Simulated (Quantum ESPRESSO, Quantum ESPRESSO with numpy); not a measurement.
Computed results, one entry a study.

## Cu2O (Cuprite): band edges, effective masses and transport

Symmetry: Pn-3m, No. 224, cubic system. Conventional cell: a = 4.260 Å, b = 4.260 Å, c = 4.260 Å, α = 90.00°, β = 90.00°, γ = 90.00°. Nearest to Cu lie 2 O at 1.84 Å. Nearest to O lie 4 Cu at 1.84 Å. Farther neighbours and most contacts between anions are not listed.

```
CELL_PARAMETERS angstrom
4.26000 0.00000 0.00000
0.00000 4.26000 0.00000
0.00000 0.00000 4.26000
ATOMIC_POSITIONS crystal
Cu 0.25000 0.25000 0.25000
Cu 0.25000 0.75000 0.75000
Cu 0.75000 0.75000 0.25000
Cu 0.75000 0.25000 0.75000
O 0.00000 0.00000 0.00000
O 0.50000 0.50000 0.50000
```

```yaml
method: DFT PBEsol, scalar-relativistic, plane waves, PseudoDojo norm-conserving pseudopotentials
program: Quantum ESPRESSO 7.5 and Quantum ESPRESSO with numpy post-processing
settings_of_one_run: cutoff 92 Ry, 8×8×8 k-mesh, fixed occupations, 56 bands
cost: 4 runs, 9.5 min in all on 4 MPI ranks of Arm Neoverse N1, shared host (the runs of this entry)
notes: The database entry behind the starting cell differs from later determinations by our own check (0.1 to 0.3 % short, probably kX units). In doubt: a PseudoDojo file used here is known to give poor structures and forces, which bears on pressures, cells, forces and phonons. Semilocal functionals usually give gaps that are too small, and light masses that are too light along with them. Without spin–orbit coupling the valence top is threefold; the coupling would split off one band and change the heavy-hole masses.
gap: 0.463 eV, direct
valence_band_maximum: Γ
conduction_band_minimum: Γ
electron_masses_m: 0.943, 0.943, 0.943
hole_masses_along_100_from_the_top_branch_down_m: 3.17, 3.17, 0.13
hole_masses_along_111_from_the_top_branch_down_m: 2.97, 0.249, 0.249
seebeck_coefficient_at_300_k_n_type_1e19_cm_minus3_x_y_z: -292, -292, -292 µV/K
seebeck_coefficient_at_300_k_p_type_1e19_cm_minus3_x_y_z: 452, 452, 452 µV/K
```

Cu2O (Cuprite) has a direct gap of 0.46 eV at this level, from Γ to Γ, with conductivity masses of 0.94 mₑ (from the curvature) for electrons and 1.5 mₑ (thermal average) for holes. The conduction valley is nearly isotropic.

[Launcher and loader lines and one remark on files are left out of these logs.]

[Logs are printed without paths, hosts, clocks, repeated set-up lines and the standing remarks that a program may print on its own settings, such as how far it seeks lower states.]

[Hosts, paths, dates, database ids (printed as entryN), source tags and the programs' standing remarks are cut or masked in the printed files.]
